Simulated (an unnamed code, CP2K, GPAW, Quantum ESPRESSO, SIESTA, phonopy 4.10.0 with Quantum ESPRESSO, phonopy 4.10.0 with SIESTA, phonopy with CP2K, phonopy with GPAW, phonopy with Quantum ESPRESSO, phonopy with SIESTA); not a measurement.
## CO2 (P4_2/mnm): modes at Γ in several programs

Aim: the zone-centre modes of CO2 (P4_2/mnm) from the forces on displaced atoms, in more than one program.

Calculated with Quantum ESPRESSO 7.5; DFT LDA, scalar-relativistic, plane waves, JTH PAW pseudopotentials (first level).

This is a report of a sequence of runs, with most program output left out.

## Step 1: The structure

The structure is tetragonal, space group P4_2/mnm (No. 136). The conventional cell has a = 4.227 Å, b = 4.227 Å, c = 4.688 Å, α = 90.00°, β = 90.00°, γ = 90.00°. Nearest to C lie 2 O at 1.17 Å. O has 1 C at 1.17 Å nearest. Farther neighbours and most contacts between anions are not listed.

## Step 2: A first look

A cheap run with smearing and empty bands tells whether the crystal has a gap, which sets the smearing width and the k meshes later on.

This step: DFT LDA, scalar-relativistic, plane waves, PAW; PAW set soft_1 (unnamed code).

Contents of input.yaml:

```yaml
crystal:
  lattice:
    - [4.22721279, 0.0, 0.0]
    - [0.0, 4.22721279, 0.0]
    - [0.0, 0.0, 4.68777159]
  atoms:
    - { symbol: C, position: [0.5, 0.5, 0.5] }
    - { symbol: C, position: [0.0, 0.0, 0.0] }
    - { symbol: O, position: [0.30482686, 0.69517314, 0.5] }
    - { symbol: O, position: [0.69517314, 0.30482686, 0.5] }
    - { symbol: O, position: [0.19517314, 0.19517314, 0.0] }
    - { symbol: O, position: [0.80482686, 0.80482686, 0.0] }
kpoints:
  mp_grid: { grid: [4, 4, 4] }
hamiltonian:
  xc: lda
  pseudopotentials: { kind: paw, paw: { folder: soft_1 }, xc_functional: pbe }
scf:
  occupations: { method: gaussian, width: 0.1 }
output:
  forces: true
  stress: true
  eigenvalues: true
```

On the command line:

```sh
> dft run input.yaml --threads 4 --pin off --max-ram 9216MiB --backend cpu --events-out ev --progress --plain --runs-dir out
```

It took 1.6 s on 4 threads of Arm Neoverse V1, shared host; peak memory 0.38 GiB; 2.9 s of CPU time.

Worked out from the results:

```yaml
pressure: -2.984 GPa
gap_on_the_k_mesh: 6.289 eV
volume_per_atom: 13.96 Å³
```

A gap of 6.3 eV opens on this mesh, so the crystal is taken as an insulator; the start stands at -3.0 GPa.

## Step 3: The level's own cell, Quantum ESPRESSO LDA

A level has its own equilibrium cell, which is sought here; levels that aren't relaxed below take the first one's cell. Plane waves with JTH PAW potentials: the basis doesn't move with the atoms and converges with the cutoff.

This step: DFT LDA, scalar-relativistic, plane waves, JTH PAW pseudopotentials (Quantum ESPRESSO 7.5).

Contents of relax.py:

```python
import os
import numpy as np
from ase.io import read, write
from ase.calculators.espresso import Espresso, EspressoProfile
from ase.constraints import FixSymmetry
from ase.optimize import BFGS
from ase.filters import FrechetCellFilter

def calculator(label):
    return Espresso(profile=EspressoProfile(command='mpirun -n 4 pw.x -nk 4', pseudo_dir=os.path.abspath('pseudo')), directory=label,
                    pseudopotentials={'C': 'C.upf', 'O': 'O.upf'}, kpts=(6, 6, 4),
                    input_data=dict(ecutwfc=68.0, ecutrho=340.0, occupations='smearing', smearing='gaussian', degauss=0.002, conv_thr=1e-10,
                                    mixing_beta=0.7, electron_maxstep=200, tprnfor=True, tstress=True))

atoms = read('POSCAR')
atoms.set_constraint(FixSymmetry(atoms, symprec=1e-3))
atoms.calc = calculator('relax')
opt = BFGS(FrechetCellFilter(atoms), trajectory='relax.traj')
if not opt.run(fmax=0.002, steps=80):
    raise RuntimeError('relaxation not converged')
print('cell', atoms.cell.cellpar().round(4), 'volume per atom', round(atoms.get_volume() / len(atoms), 4))
```

Contents of POSCAR:

```
C  O 
 1.0000000000000000
     4.2272127900000003    0.0000000000000000    0.0000000000000000
     0.0000000000000000    4.2272127900000003    0.0000000000000000
     0.0000000000000000    0.0000000000000000    4.6877715899999997
 C   O  
   2   4
Direct
  0.5000000000000000  0.5000000000000000  0.5000000000000000
  0.0000000000000000  0.0000000000000000  0.0000000000000000
  0.3048268600000000  0.6951731400000000  0.5000000000000000
  0.6951731400000000  0.3048268600000000  0.5000000000000000
  0.1951731400000000  0.1951731400000000  0.0000000000000000
  0.8048268600000000  0.8048268600000000  0.0000000000000000
```

On the command line:

```sh
> python relax.py
```

Hardware: 4 MPI ranks.

The steps of the relaxation:

```csv
step,energy less that of the first step (eV),largest force (eV/Å),volume (Å³)
1,0.0000,0.5012,83.77
2,-0.0034,0.3608,83.62
3,-0.0059,0.0327,83.60
4,-0.0066,0.0139,83.52
5,-0.0147,0.3957,82.03
6,-0.0258,0.7029,79.28
7,-0.0398,0.8437,74.23
8,-0.0476,0.5502,72.21
9,-0.0530,0.0487,72.08
10,-0.0534,0.0001,72.30
11,-0.0534,0.0004,72.30
12,-0.0534,0.0379,72.12
13,-0.0537,0.0554,72.10
14,-0.0542,0.0425,72.29
15,-0.0546,0.0136,72.53
16,-0.0547,0.0023,72.62
17,-0.0548,0.0002,72.62
```

| conventional cell, symmetrised | before | after | change |
| --- | --- | --- | --- |
| a (Å) | 4.227 | 4.099 | -3.0 % |
| b (Å) | 4.227 | 4.099 | -3.0 % |
| c (Å) | 4.688 | 4.322 | -7.8 % |
| volume (Å³/atom) | 13.96 | 12.10 | -13.3 % |

The atoms that moved most (Å, as changes of fractional coordinates times the final cell):

| atom | dx | dy | dz | length |
| --- | --- | --- | --- | --- |
| O6 | -0.021 | -0.021 | 0.000 | 0.030 |
| O4 | 0.021 | -0.021 | 0.000 | 0.030 |
| O5 | 0.021 | 0.021 | 0.000 | 0.030 |
| O3 | -0.021 | 0.021 | 0.000 | 0.030 |

The relaxed structure:

```xyz
6
Lattice="4.0992 0.0000 0.0000 0.0000 4.0992 0.0000 0.0000 0.0000 4.3220" Properties=species:S:1:pos:R:3 pbc="T T T"
C     2.0496    2.0496    2.1610
C     0.0000    0.0000    0.0000
O     1.2285    2.8706    2.1610
O     2.8706    1.2285    2.1610
O     0.8210    0.8210    0.0000
O     3.2781    3.2781    0.0000
```

Worked out from the results:

* volume per atom: 12.10 Å³

The cutoff is raised for this step, since the stress converges more slowly than the forces and a low one would shrink the cell.

## Step 4: Displaced cells, Quantum ESPRESSO LDA (own cell)

At the zone centre all cells move alike, so single atoms of the unit cell are moved, by 0.03 Å along the few directions that symmetry leaves unlike.

Contents of forces.py:

```python
import os
import numpy as np
from ase.io import read, write
from ase.calculators.espresso import Espresso, EspressoProfile
from glob import glob

def calculator(label):
    return Espresso(profile=EspressoProfile(command='mpirun -n 4 pw.x -nk 4', pseudo_dir=os.path.abspath('pseudo')), directory=label,
                    pseudopotentials={'C': 'C.upf', 'O': 'O.upf'}, kpts=(6, 6, 4),
                    input_data=dict(ecutwfc=50.0, ecutrho=250.0, occupations='smearing', smearing='gaussian', degauss=0.002, conv_thr=1e-10,
                                    mixing_beta=0.7, electron_maxstep=200, tprnfor=True, tstress=False))

forces = []
for name in sorted(glob('POSCAR-*')):
    atoms = read(name, format='vasp')
    atoms.calc = calculator(name.replace('POSCAR', 'disp'))
    forces.append(atoms.get_forces())
    print(name, 'energy', round(atoms.get_potential_energy(), 6), 'eV  largest force', round(float(abs(forces[-1]).max()), 5), 'eV/A', flush=True)
np.save('forces.npy', np.array(forces))
```

Contents of POSCAR:

```
C  O 
 1.0000000000000000
     4.0991708999999990    0.0000000000000000    0.0000000000000000
     0.0000000000000000    4.0991708999999990    0.0000000000000000
     0.0000000000000000    0.0000000000000000    4.3220020999999997
 C   O  
   2   4
Direct
  0.5000000000000000  0.5000000000000000  0.5000000000000000
  0.0000000000000000  0.0000000000000000  0.0000000000000000
  0.2997052000000000  0.7002948000000000  0.5000000000000000
  0.7002948000000000  0.2997052000000000  0.5000000000000000
  0.2002948000000000  0.2002948000000000  0.0000000000000000
  0.7997051999999999  0.7997051999999999  0.0000000000000000
```

Contents of displace.py:

```python
import phonopy
from phonopy.interface.calculator import read_crystal_structure, write_supercells_with_displacements

cell, info = read_crystal_structure('POSCAR', interface_mode='vasp')
ph = phonopy.Phonopy(cell, supercell_matrix=[1, 1, 1], primitive_matrix='P')
ph.generate_displacements(distance=0.03)
write_supercells_with_displacements('vasp', ph.supercell, ph.supercells_with_displacements)
ph.save('phonopy_disp.yaml')
print(len(ph.supercells_with_displacements), 'displaced supercells of', len(ph.supercell), 'atoms')
```

On the command line:

```sh
> python displace.py
> python forces.py
```

The largest force components lie between 1.1 and 2.1 eV/Å. The forces are taken at 50 Ry, well under the cutoff of the relaxation, so they carry a larger basis error.

## Step 5: Force constants by phonopy, Quantum ESPRESSO LDA (own cell)

Forces over shifts give the constants, symmetry fills in the rest, and the drift of the forces is removed so that the acoustic modes vanish at Γ.

Contents of phonons.py:

```python
import numpy as np
import phonopy

ph = phonopy.load('phonopy_disp.yaml', produce_fc=False, is_nac=False)
f = np.load('forces.npy')
ph.forces = f - f.mean(axis=1, keepdims=True)
ph.produce_force_constants()
ph.symmetrize_force_constants()
ph.run_qpoints([[0, 0, 0]])
print('THz', np.round(ph.qpoints.frequencies[0], 3))
ph.set_irreps([0, 0, 0], degeneracy_tolerance=0.05)
ph.show_irreps()
```

On the command line:

```sh
> python phonons.py
```

Numbers from this step:

```yaml
highest_optical_zone_centre_mode_no_lo_to_term: 2419 cm⁻¹
lowest_optical_zone_centre_mode: 127.7 cm⁻¹
```

No LO-TO term; unit eigenvectors of the mass-weighted matrix. Modes at Γ, with each element's share of the kinetic energy:

```
mode  frequency (cm⁻¹)  C %  O %
   1               0.0   27   73
   2               0.0   27   73
   3               0.0   27   73
   4             127.7   27   73
   5             127.7   27   73
   6             128.6    0  100
   7             138.5    0  100
   8             138.5    0  100
   9             162.9   31   69
  10             193.5    0  100
  11             613.5   69   31
  12             615.5   73   27
  13             615.5   73   27
  14             626.9   73   27
  15            1361.0    0  100
  16            1363.8    0  100
  17            2419.3   73   27
  18            2419.3   73   27
```

Displacements in mode 5 (127.7 cm⁻¹), the largest set to 1:
```
C1  -0.99 -0.12  0.00
C2   0.99  0.11  0.00
O3  -1.00 -0.11  0.00
O4  -1.00 -0.11  0.00
O5   1.00  0.12  0.00
O6   1.00  0.12  0.00
```

Displacements in mode 15 (1361.0 cm⁻¹), the largest set to 1:
```
C1   0.00  0.00  0.00
C2   0.00  0.00  0.00
O3  -1.00  1.00  0.00
O4   1.00 -1.00  0.00
O5   1.00  1.00  0.00
O6  -1.00 -1.00  0.00
```

The lowest optical mode at Γ lies at 128 cm⁻¹.

## Step 6: The level's own cell, SIESTA LDA TZP

A level has its own equilibrium cell, which is sought here; levels that aren't relaxed below take the first one's cell. Strictly confined atomic orbitals (TZP) keep the basis small; forces then carry an error of the basis and a ripple from the real-space grid.

This step: DFT LDA, numerical atomic orbitals (TZP), PseudoDojo norm-conserving pseudopotentials converted to PSML (SIESTA 5.4.2).

Contents of relax.py:

```python
import os
import numpy as np
from ase.io import read, write
from ase.units import Rydberg
from ase.calculators.siesta import Siesta
from ase.calculators.siesta.parameters import Species
from ase.constraints import FixSymmetry
from ase.optimize import BFGS
from ase.filters import FrechetCellFilter

def calculator(label):
    return Siesta(label='siesta', directory=label, command='mpirun -n 4 siesta < PREFIX.fdf > PREFIX.out', xc='PW92', basis_set='TZP',
                  energy_shift=0.005 * Rydberg, mesh_cutoff=800 * Rydberg, spin='non-polarized', pseudo_path=os.path.abspath('pseudo'), symlink_pseudos=True,
                  species=[Species(symbol=e, basis_set='TZP', pseudopotential=e + '.psml') for e in ['C', 'O']],
                  fdf_arguments={'kgrid.MonkhorstPack': ['6 0 0 0.0', '0 6 0 0.0', '0 0 6 0.0'], 'SCF.DM.Tolerance': 1e-6, 'MaxSCFIterations': 200, 'SCF.MustConverge': True,
                                 'ElectronicTemperature': '0.01 eV', 'SCF.Mixer.Weight': 0.2, 'SCF.Mixer.History': 8, 'Diag.ParallelOverK': True,
                                 'Grid.CellSampling': ['0.5 0.5 0.0', '0.5 0.0 0.5', '0.0 0.5 0.5']})

atoms = read('POSCAR')
atoms.set_constraint(FixSymmetry(atoms, symprec=1e-3))
atoms.calc = calculator('relax')
opt = BFGS(FrechetCellFilter(atoms), trajectory='relax.traj')
if not opt.run(fmax=0.002, steps=80):
    raise RuntimeError('relaxation not converged')
print('cell', atoms.cell.cellpar().round(4), 'volume per atom', round(atoms.get_volume() / len(atoms), 4))
```

POSCAR is that of step 4.

On the command line:

```sh
> python relax.py
```

Hardware: 4 MPI ranks.

The steps of the relaxation:

| step | energy less that of the first step (eV) | largest force (eV/Å) | volume (Å³) |
| --- | --- | --- | --- |
| 1 | 0.0000 | 1.6804 | 72.62 |
| 2 | -0.0257 | 1.0700 | 72.79 |
| 3 | -0.0493 | 0.0470 | 72.68 |
| 4 | -0.0497 | 0.0228 | 72.62 |
| 5 | -0.0512 | 0.1540 | 72.38 |
| 6 | -0.0543 | 0.3223 | 71.72 |
| 7 | -0.0598 | 0.4591 | 70.36 |
| 8 | -0.0652 | 0.3908 | 68.81 |
| 9 | -0.0678 | 0.1615 | 68.14 |
| 10 | -0.0683 | 0.0158 | 68.19 |
| 11 | -0.0683 | 0.0006 | 68.26 |

```csv
"conventional cell, symmetrised",before,after,change
a (Å),4.099,4.027,-1.8 %
b (Å),4.099,4.027,-1.8 %
c (Å),4.322,4.209,-2.6 %
volume (Å³/atom),12.10,11.38,-6.0 %
```

The atoms that moved most (Å, as changes of fractional coordinates times the final cell):

```csv
atom,dx,dy,dz,length
O4,0.024,-0.024,0.000,0.035
O3,-0.024,0.024,0.000,0.035
O6,-0.024,-0.024,0.000,0.035
O5,0.024,0.024,0.000,0.035
```

The relaxed structure:

```
CELL_PARAMETERS angstrom
4.02721 0.00000 0.00000
0.00000 4.02721 0.00000
0.00000 0.00000 4.20859
ATOMIC_POSITIONS crystal
C 0.50000 0.50000 0.50000
C 0.00000 0.00000 0.00000
O 0.29363 0.70637 0.50000
O 0.70637 0.29363 0.50000
O 0.20637 0.20637 0.00000
O 0.79363 0.79363 0.00000
```

Worked out from the results:

```
volume per atom : 11.38 Å³
```

Its volume is 6.0 % below that of the first level, more than one functional should allow: the basis or the potentials of one of the two are at fault.

## Step 7: Displaced cells, SIESTA LDA TZP (own cell)

Contents of forces.py:

```python
import os
import numpy as np
from ase.io import read, write
from ase.units import Rydberg
from ase.calculators.siesta import Siesta
from ase.calculators.siesta.parameters import Species
from glob import glob

def calculator(label):
    return Siesta(label='siesta', directory=label, command='mpirun -n 4 siesta < PREFIX.fdf > PREFIX.out', xc='PW92', basis_set='TZP',
                  energy_shift=0.005 * Rydberg, mesh_cutoff=800 * Rydberg, spin='non-polarized', pseudo_path=os.path.abspath('pseudo'), symlink_pseudos=True,
                  species=[Species(symbol=e, basis_set='TZP', pseudopotential=e + '.psml') for e in ['C', 'O']],
                  fdf_arguments={'kgrid.MonkhorstPack': ['6 0 0 0.0', '0 6 0 0.0', '0 0 6 0.0'], 'SCF.DM.Tolerance': 1e-6, 'MaxSCFIterations': 200, 'SCF.MustConverge': True,
                                 'ElectronicTemperature': '0.01 eV', 'SCF.Mixer.Weight': 0.2, 'SCF.Mixer.History': 8, 'Diag.ParallelOverK': True,
                                 'Grid.CellSampling': ['0.5 0.5 0.0', '0.5 0.0 0.5', '0.0 0.5 0.5']})

forces = []
for name in sorted(glob('POSCAR-*')):
    atoms = read(name, format='vasp')
    atoms.calc = calculator(name.replace('POSCAR', 'disp'))
    forces.append(atoms.get_forces())
    print(name, 'energy', round(atoms.get_potential_energy(), 6), 'eV  largest force', round(float(abs(forces[-1]).max()), 5), 'eV/A', flush=True)
np.save('forces.npy', np.array(forces))
```

Contents of POSCAR:

```
C  O 
 1.0000000000000000
     4.0272119999999996    0.0000000000000000    0.0000000000000000
     0.0000000000000000    4.0272119999999996    0.0000000000000000
     0.0000000000000000    0.0000000000000000    4.2085948000000002
 C   O  
   2   4
Direct
  0.5000000000000000  0.5000000000000000  0.5000000000000000
  0.0000000000000000  0.0000000000000000  0.0000000000000000
  0.2936255000000000  0.7063745000000000  0.5000000000000000
  0.7063745000000000  0.2936255000000000  0.5000000000000000
  0.2063745000000000  0.2063745000000000  0.0000000000000000
  0.7936255000000000  0.7936255000000000  0.0000000000000000
```

displace.py is that of step 4.

On the command line:

```sh
> python displace.py
> python forces.py
```

Worked out from the results:

| Property | Result |
| --- | --- |
| net force left over, by displaced cell | 1.20e-4, 1.20e-4, 1.50e-4 eV/Å |

The largest force components lie between 1.0 and 2.0 eV/Å.

## Step 8: Force constants by phonopy, SIESTA LDA TZP (own cell)

phonons.py is that of step 5.

On the command line:

```sh
> python phonons.py
```

Numbers from this step:

| Quantity | Value |
| --- | --- |
| highest optical zone-centre mode (no LO-TO term) | 2402 cm⁻¹ |
| lowest optical zone-centre mode | 141.1 cm⁻¹ |

No LO-TO term; unit eigenvectors of the mass-weighted matrix. The modes at Γ (shares of kinetic energy by element, %):

```csv
mode,frequency (cm⁻¹),C %,O %
1,0.0,27,73
2,0.0,27,73
3,0.0,27,73
4,141.1,0,100
5,147.4,27,73
6,147.4,27,73
7,158.0,0,100
8,158.0,0,100
9,202.0,32,68
10,214.3,0,100
11,573.9,68,32
12,590.4,73,27
13,590.4,73,27
14,599.5,73,27
15,1342.2,0,100
16,1345.8,0,100
17,2402.0,73,27
18,2402.0,73,27
```

The highest optical mode goes from 2419 cm⁻¹ in the first level to 2402 cm⁻¹, in a cell 6.0 % smaller.

## Step 9: Side by side: Quantum ESPRESSO LDA JTH PAW 50 (own cell) and SIESTA LDA TZP (own cell)

Modes are matched by rank at each shared wavevector, so modes of unlike symmetry can be paired where their order differs.

Worked out from the results:

```
root-mean-square difference : 23.79 cm⁻¹
largest difference          : 39.55 cm⁻¹
```

The 12 of 15 modes that differ most. Frequencies side by side:

```
q (reciprocal lattice)  mode  Quantum ESPRESSO LDA JTH PAW 50 (own cell) (cm⁻¹)  SIESTA LDA TZP (own cell) (cm⁻¹)
                 0 0 0     5                                              127.7                             147.4
                 0 0 0     6                                              128.6                             147.4
                 0 0 0     7                                              138.5                               158
                 0 0 0     8                                              138.5                               158
                 0 0 0     9                                              162.9                               202
                 0 0 0    10                                              193.5                             214.3
                 0 0 0    11                                              613.5                             573.9
                 0 0 0    12                                              615.5                             590.4
                 0 0 0    13                                              615.5                             590.4
                 0 0 0    14                                              626.9                             599.5
                 0 0 0    15                                               1361                              1342
                 0 0 0    16                                               1364                              1346
```

The largest difference on the solved modes is 39.5 cm⁻¹, 1.6 % of the first level's highest frequency, between 613 and 574 cm⁻¹ as paired by rank.

(Part 1 of 2 ends here.)

[Host names and launcher messages were left out of these logs when they were recorded.]

[Logs are printed without paths, hosts, clocks, repeated set-up lines and the standing remarks that a program may print on its own settings, such as how far it seeks lower states.]

[Hosts, paths, dates, database ids (printed as entryN), source tags and the programs' standing remarks are cut or masked in the printed files.]
